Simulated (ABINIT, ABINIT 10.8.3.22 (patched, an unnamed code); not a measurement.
# How the form of the self-energy moves the gap of BN (R3m)

Wanted: the gap of BN (R3m) under several approximations, with cost.

Main program and level: ABINIT 10.8.3.22 (patched build); LDA and many-body steps on it, plane waves.

Report form: the programs' logs are mostly left out.

## (1) The starting structure

It takes space group R3m (No. 160, trigonal). Conventional cell: a = 2.502 Å, b = 2.502 Å, c = 10.119 Å, α = 90.00°, β = 90.00°, γ = 120.00°. Nearest to B lie 3 N at 1.44 Å. Nearest to N lie 3 B at 1.44 Å. Farther neighbours and most contacts between anions are not listed.

As a file:

```cif
data_structure
_symmetry_space_group_name_H-M 'R3m:H'
_symmetry_Int_Tables_number 160
_cell_length_a 2.5022
_cell_length_b 2.5022
_cell_length_c 10.1188
_cell_angle_alpha 90.000
_cell_angle_beta 90.000
_cell_angle_gamma 120.000
_cell_volume 54.87
loop_
_atom_site_label
_atom_site_type_symbol
_atom_site_symmetry_multiplicity
_atom_site_Wyckoff_symbol
_atom_site_fract_x
_atom_site_fract_y
_atom_site_fract_z
_atom_site_occupancy
B1 B 3 a 0.00000 0.00000 0.00033 1
N1 N 3 a 0.66667 0.33333 0.00057 1
```

The cell and positions are those that the Materials Project relaxed with its own functionals (PBE, PBE+U or r2SCAN), kept fixed. This is not the form that BN usually takes at ambient conditions.

## (2) Empty states on the mesh, 6×6×6 mesh, 37 bands

This step: ABINIT 10.8.3.22 (patched build); DFT, LDA, plane waves, norm-conserving pseudopotentials.

The sums over transitions need many empty states on a uniform mesh; this step solves for them.

The input, run.abi:

```
acell 3*1.0 Angstrom
rprim 
  1.251121783212 0.722335498301 3.372934403305
  -1.251121783212 0.722335498301 3.372934403305
  -0.000000000000 -1.444670996678 3.372934403289
ntypat 2
znucl 5 7
natom 2
typat 1 2
xred 
  0.999671200000 0.999671200000 0.999671200000
  0.332761800000 0.332761800000 0.332761800000
pp_dirpath "pseudos"
pseudos "B.upf, N.upf"
ecut 36
ngkpt 6 6 6
nshiftk 1
shiftk 0 0 0
kptopt 1
chksymbreak 0
iscf -2
irdden 1
istwfk *1
nband 37
nbdbuf 4
tolwfr 1e-09
nstep 60
prtvol 0
indata_prefix "in"
outdata_prefix "out"
tmpdata_prefix "tmp"
```

Launch:

```console
> abinit run.abi > log
```

Elapsed: 35 s, on 1 MPI rank of Arm Neoverse V1, shared host; peak memory 0.08 GiB.

Numbers from this step:

```
gap                                                           : 4.132 eV
k of the valence top                                          : -0.3333, 0.3333, 0
k of the conduction bottom                                    : 0.5, 0.5, 0
least direct gap                                              : 4.588 eV
k points computed                                             : 32
lowest point of the top converged band, above the valence top : 68.0565 eV
```

On this mesh the gap is 4.132 eV.

The density comes from a self-consistent run that is not shown.

## (3) Screening, 6×6×6 mesh, 16 bands, screening to 114.3 eV

The RPA dielectric matrix is built and inverted for each q.

This step: RPA screening on LDA, plane waves, norm-conserving pseudopotentials.

Changes to run.abi since step 2:

```diff
@@ -20,10 +20,11 @@
 chksymbreak 0
-iscf -2
-irdden 1
 istwfk *1
-nband 37
-nbdbuf 4
-tolwfr 1e-09
-nstep 60
-prtvol 0
+occopt 1
+irdwfk 1
+optdriver 3
+nband 16
+ecuteps 4.2
+inclvkb 2
+awtr 1
+symchi 1
 indata_prefix "in"
```

Launch:

```console
> abinit run.abi > log
```

Elapsed: 41 s, on 1 MPI rank; peak memory 0.2 GiB.

This step gave:

```
ε∞ with local fields, on this mesh, along the program's q direction : 3.873
the same without local fields                                       : 4.203
plasma frequency                                                    : 24.56 eV
plane waves in the screening matrix                                 : 53
```

Local fields lower ε∞ by 8 %.

## (4) G0W0, Godby-Needs plasmon pole

The self-energy is evaluated for the states that the input lists, and the levels follow from it, in one-shot runs by the linearised quasiparticle equation.

This step: G0W0 on LDA, plane waves, norm-conserving pseudopotentials.

Changes to run.abi since step 3:

```diff
@@ -23,8 +23,19 @@
 irdwfk 1
-optdriver 3
+optdriver 4
 nband 16
+gwcalctyp 0
+ecutsigx 36
+symsigma 1
+nkptgw 3
+kptgw 
+  -0.3333333333 0.3333333333 0.0000000000
+  0.5000000000 0.5000000000 0.0000000000
+  0.0000000000 0.0000000000 0.0000000000
+bdgw 
+  3 6
+  3 6
+  3 7
 ecuteps 4.2
-inclvkb 2
-awtr 1
-symchi 1
+irdscr 1
+ppmodel 1
 indata_prefix "in"
```

Launch:

```console
> abinit run.abi > log
```

Elapsed: 8.5 s, on 1 MPI rank; peak memory 0.26 GiB.

This step gave:

```yaml
g0w0_gap_on_the_points_computed: 5.788 eV
starting_gap_on_the_mesh: 4.132 eV
k_of_the_valence_top: -0.3333, 0.3333, 0
k_of_the_conduction_bottom: 0.5, 0.5, 0
z_at_the_valence_top: 0.806
z_at_the_conduction_bottom: 0.838
least_direct_g0w0_gap_on_the_computed_points: 6.328 eV
```

The gap on the mesh goes from 4.13 eV to 5.79 eV, a correction of +1.66 eV.

## (5) G0W0, von der Linden-Horsch plasmon pole

Changes to run.abi since step 4:

```diff
@@ -39,3 +39,3 @@
 irdscr 1
-ppmodel 1
+ppmodel 3
 indata_prefix "in"
```

Launch:

```console
> abinit run.abi > log
```

Elapsed: 7.2 s, on 1 MPI rank; peak memory 0.26 GiB.

This step gave:

- G0W0 gap on the points computed: 5.816 eV
- starting gap on the mesh: 4.132 eV
- k of the valence top: -0.3333, 0.3333, 0
- k of the conduction bottom: 0.5, 0.5, 0
- Z at the valence top: 0.855
- Z at the conduction bottom: 0.881
- least direct G0W0 gap on the computed points: 6.384 eV

Against G0W0 in ABINIT (6×6×6 mesh, 16 bands, screening to 114.3 eV, Godby-Needs plasmon pole), the gap moves by +0.028 eV.

## (6) G0W0, Engel-Farid plasmon pole

Changes to run.abi since step 5:

```diff
@@ -39,3 +39,3 @@
 irdscr 1
-ppmodel 3
+ppmodel 4
 indata_prefix "in"
```

Launch:

```console
> abinit run.abi > log
```

Elapsed: 7.2 s, on 1 MPI rank; peak memory 0.26 GiB.

This step gave:

```yaml
g0w0_gap_on_the_points_computed: 5.81 eV
starting_gap_on_the_mesh: 4.132 eV
k_of_the_valence_top: -0.3333, 0.3333, 0
k_of_the_conduction_bottom: 0.5, 0.5, 0
least_direct_g0w0_gap_on_the_computed_points: 6.354 eV
```

Against G0W0 in ABINIT (6×6×6 mesh, 16 bands, screening to 114.3 eV, Godby-Needs plasmon pole), the gap moves by +0.022 eV.

## (7) One-shot COHSEX

This step: one-shot COHSEX on LDA, plane waves, norm-conserving pseudopotentials.

Changes to run.abi since step 6:

```diff
@@ -25,3 +25,3 @@
 nband 16
-gwcalctyp 0
+gwcalctyp 7
 ecutsigx 36
@@ -39,3 +39,2 @@
 irdscr 1
-ppmodel 4
 indata_prefix "in"
```

Launch:

```console
> abinit run.abi > log
```

Elapsed: 5.4 s, on 1 MPI rank; peak memory 0.25 GiB.

Numbers from this step:

```yaml
quasiparticle_gap_on_the_points_computed: 6.593 eV
starting_gap_on_the_mesh: 4.132 eV
k_of_the_valence_top: -0.3333, 0.3333, 0
k_of_the_conduction_bottom: 0.5, 0.5, 0
least_direct_quasiparticle_gap_on_the_computed_points: 7.069 eV
```

Against G0W0 in ABINIT (6×6×6 mesh, 16 bands, screening to 114.3 eV, Godby-Needs plasmon pole), the gap moves by +0.805 eV.

## (8) One-shot Hartree-Fock

This step: one-shot Hartree-Fock on LDA, plane waves, norm-conserving pseudopotentials.

Changes to run.abi since step 7:

```diff
@@ -24,4 +24,4 @@
 optdriver 4
-nband 16
-gwcalctyp 7
+nband 8
+gwcalctyp 5
 ecutsigx 36
@@ -37,4 +37,4 @@
   3 7
-ecuteps 4.2
-irdscr 1
+ixc_sigma 40
+fftgw 31
 indata_prefix "in"
```

Launch:

```console
> abinit run.abi > log
```

Wall time 4.5 s (1 MPI rank); peak memory 0.25 GiB.

Numbers from this step:

| Property | Result |
| --- | --- |
| quasiparticle gap on the points computed | 12.63 eV |
| starting gap on the mesh | 4.132 eV |
| k of the valence top | -0.3333, 0.3333, 0 |
| k of the conduction bottom | 0.5, 0.5, 0 |
| least direct quasiparticle gap on the computed points | 13.53 eV |

Against G0W0 in ABINIT (6×6×6 mesh, 16 bands, screening to 114.3 eV, Godby-Needs plasmon pole), the gap moves by +6.841 eV.

## (9) Screening, 6×6×6 mesh, 16 bands, screening to 114.3 eV

This step: RPA screening on LDA, plane waves, norm-conserving pseudopotentials.

Changes to run.abi since step 8:

```diff
@@ -23,18 +23,14 @@
 irdwfk 1
-optdriver 4
-nband 8
-gwcalctyp 5
-ecutsigx 36
-symsigma 1
-nkptgw 3
-kptgw 
-  -0.3333333333 0.3333333333 0.0000000000
-  0.5000000000 0.5000000000 0.0000000000
-  0.0000000000 0.0000000000 0.0000000000
-bdgw 
-  3 6
-  3 6
-  3 7
-ixc_sigma 40
-fftgw 31
+optdriver 3
+nband 16
+ecuteps 4.2
+inclvkb 2
+awtr 1
+symchi 1
+gwcalctyp 2
+nfreqre 16
+freqremax 40 eV
+nfreqim 8
+spmeth 1
+nomegasf 120
 indata_prefix "in"
```

Launch:

```console
> abinit run.abi > log
```

Elapsed: 43 s, on 1 MPI rank; peak memory 0.2 GiB.

This step gave:

| Item | Value |
| --- | --- |
| ε∞ with local fields, on this mesh, along the program's q direction | 3.876 |
| the same without local fields | 4.206 |
| plasma frequency | 24.56 eV |
| plane waves in the screening matrix | 53 |

## (10) G0W0, contour deformation

This step: G0W0 on LDA, plane waves, norm-conserving pseudopotentials.

Changes to run.abi since step 9:

```diff
@@ -23,14 +23,18 @@
 irdwfk 1
-optdriver 3
+optdriver 4
 nband 16
+gwcalctyp 2
+ecutsigx 36
+symsigma 1
+nkptgw 3
+kptgw 
+  -0.3333333333 0.3333333333 0.0000000000
+  0.5000000000 0.5000000000 0.0000000000
+  0.0000000000 0.0000000000 0.0000000000
+bdgw 
+  3 6
+  3 6
+  3 7
 ecuteps 4.2
-inclvkb 2
-awtr 1
-symchi 1
-gwcalctyp 2
-nfreqre 16
-freqremax 40 eV
-nfreqim 8
-spmeth 1
-nomegasf 120
+irdscr 1
 indata_prefix "in"
```

Launch:

```console
> abinit run.abi > log
```

It took 8.4 s on 1 MPI rank; peak memory 0.28 GiB.

Numbers from this step:

* G0W0 gap on the points computed: 5.82 eV
* starting gap on the mesh: 4.132 eV
* k of the valence top: -0.3333, 0.3333, 0
* k of the conduction bottom: 0.5, 0.5, 0
* least direct G0W0 gap on the computed points: 6.355 eV

Against G0W0 in ABINIT (6×6×6 mesh, 16 bands, screening to 114.3 eV, Godby-Needs plasmon pole), the gap moves by +0.032 eV.

## (11) Side by side

Times are wall times on 1 MPI rank of Arm Neoverse V1, shared host, good to a factor of about two. A run's time includes the screening step that it read.

```
                                     run   mesh  bands  screening cutoff (eV)  DFT gap (eV)  gap on the mesh (eV)  direct (eV)  ε∞ used   time
          G0W0, Godby-Needs plasmon pole  6×6×6     16                  114.3         4.132                 5.788        6.328     3.87   49 s
G0W0, von der Linden-Horsch plasmon pole  6×6×6     16                  114.3         4.132                 5.816        6.384     3.87   48 s
          G0W0, Engel-Farid plasmon pole  6×6×6     16                  114.3         4.132                 5.810        6.354     3.87   48 s
                         one-shot COHSEX  6×6×6     16                  114.3         4.132                 6.593        7.069     3.87   46 s
                   one-shot Hartree-Fock  6×6×6      -                      -         4.132                12.629       13.534        -  4.5 s
               G0W0, contour deformation  6×6×6     16                  114.3         4.132                 5.820        6.355     3.88   51 s
```

## (12) Results

```
G0W0, Godby-Needs plasmon pole           : 5.788 eV
G0W0, von der Linden-Horsch plasmon pole : 5.816 eV
G0W0, Engel-Farid plasmon pole           : 5.810 eV
one-shot COHSEX                          : 6.593 eV
one-shot Hartree-Fock                    : 12.629 eV
G0W0, contour deformation                : 5.820 eV
known limits                             : not at the basis limit
```

**Reading.** G0W0, von der Linden-Horsch plasmon pole: +0.028 eV against G0W0, Godby-Needs plasmon pole. G0W0, Engel-Farid plasmon pole: +0.022 eV against G0W0, Godby-Needs plasmon pole. One-shot COHSEX: +0.805 eV against G0W0, Godby-Needs plasmon pole. One-shot Hartree-Fock: +6.841 eV against G0W0, Godby-Needs plasmon pole. G0W0, contour deformation: +0.032 eV against G0W0, Godby-Needs plasmon pole. Bare exchange alone opens the gap to 12.63 eV; against G0W0, correlation takes back 6.84 eV. Static COHSEX lies above G0W0: it lacks the factor Z and overstates the Coulomb hole of the filled states. Bands and cutoff are finite, so the gap is not at the basis limit. The miss can reach some tenths of an eV and take either sign; the mesh is an error of its own. In the G0W0 runs levels were corrected at 3 k points alone, so a gap called «on the mesh» is the least over those, and an edge elsewhere would be missed. A denser mesh or path gives a starting gap of 4.08 eV: the GW mesh misses a band edge, so its gaps are not the fundamental one.

[Paths, hosts, dates, memory and timing lines, banners, echoed tables and standing remarks are left out of the program output.]

[Logs are printed without paths, hosts, clocks, repeated set-up lines and the standing remarks that a program may print on its own settings, such as how far it seeks lower states.]

[Runs of the session that timed out or met a known fault of the program may be left out.]

[Hosts, paths, dates, database ids (printed as entryN), source tags and the programs' standing remarks are cut or masked in the printed files.]

[G0W0 gaps are taken among the corrected bands and points alone; a level outside them can change the order at an edge.]

[Where the unnamed code stands beside ABINIT at settings called matched, ABINIT's density can come from a denser mesh and the files from another edition; pairs whose starting gaps differed by over 0.03 eV were left out, so agreement reads better than it is.]
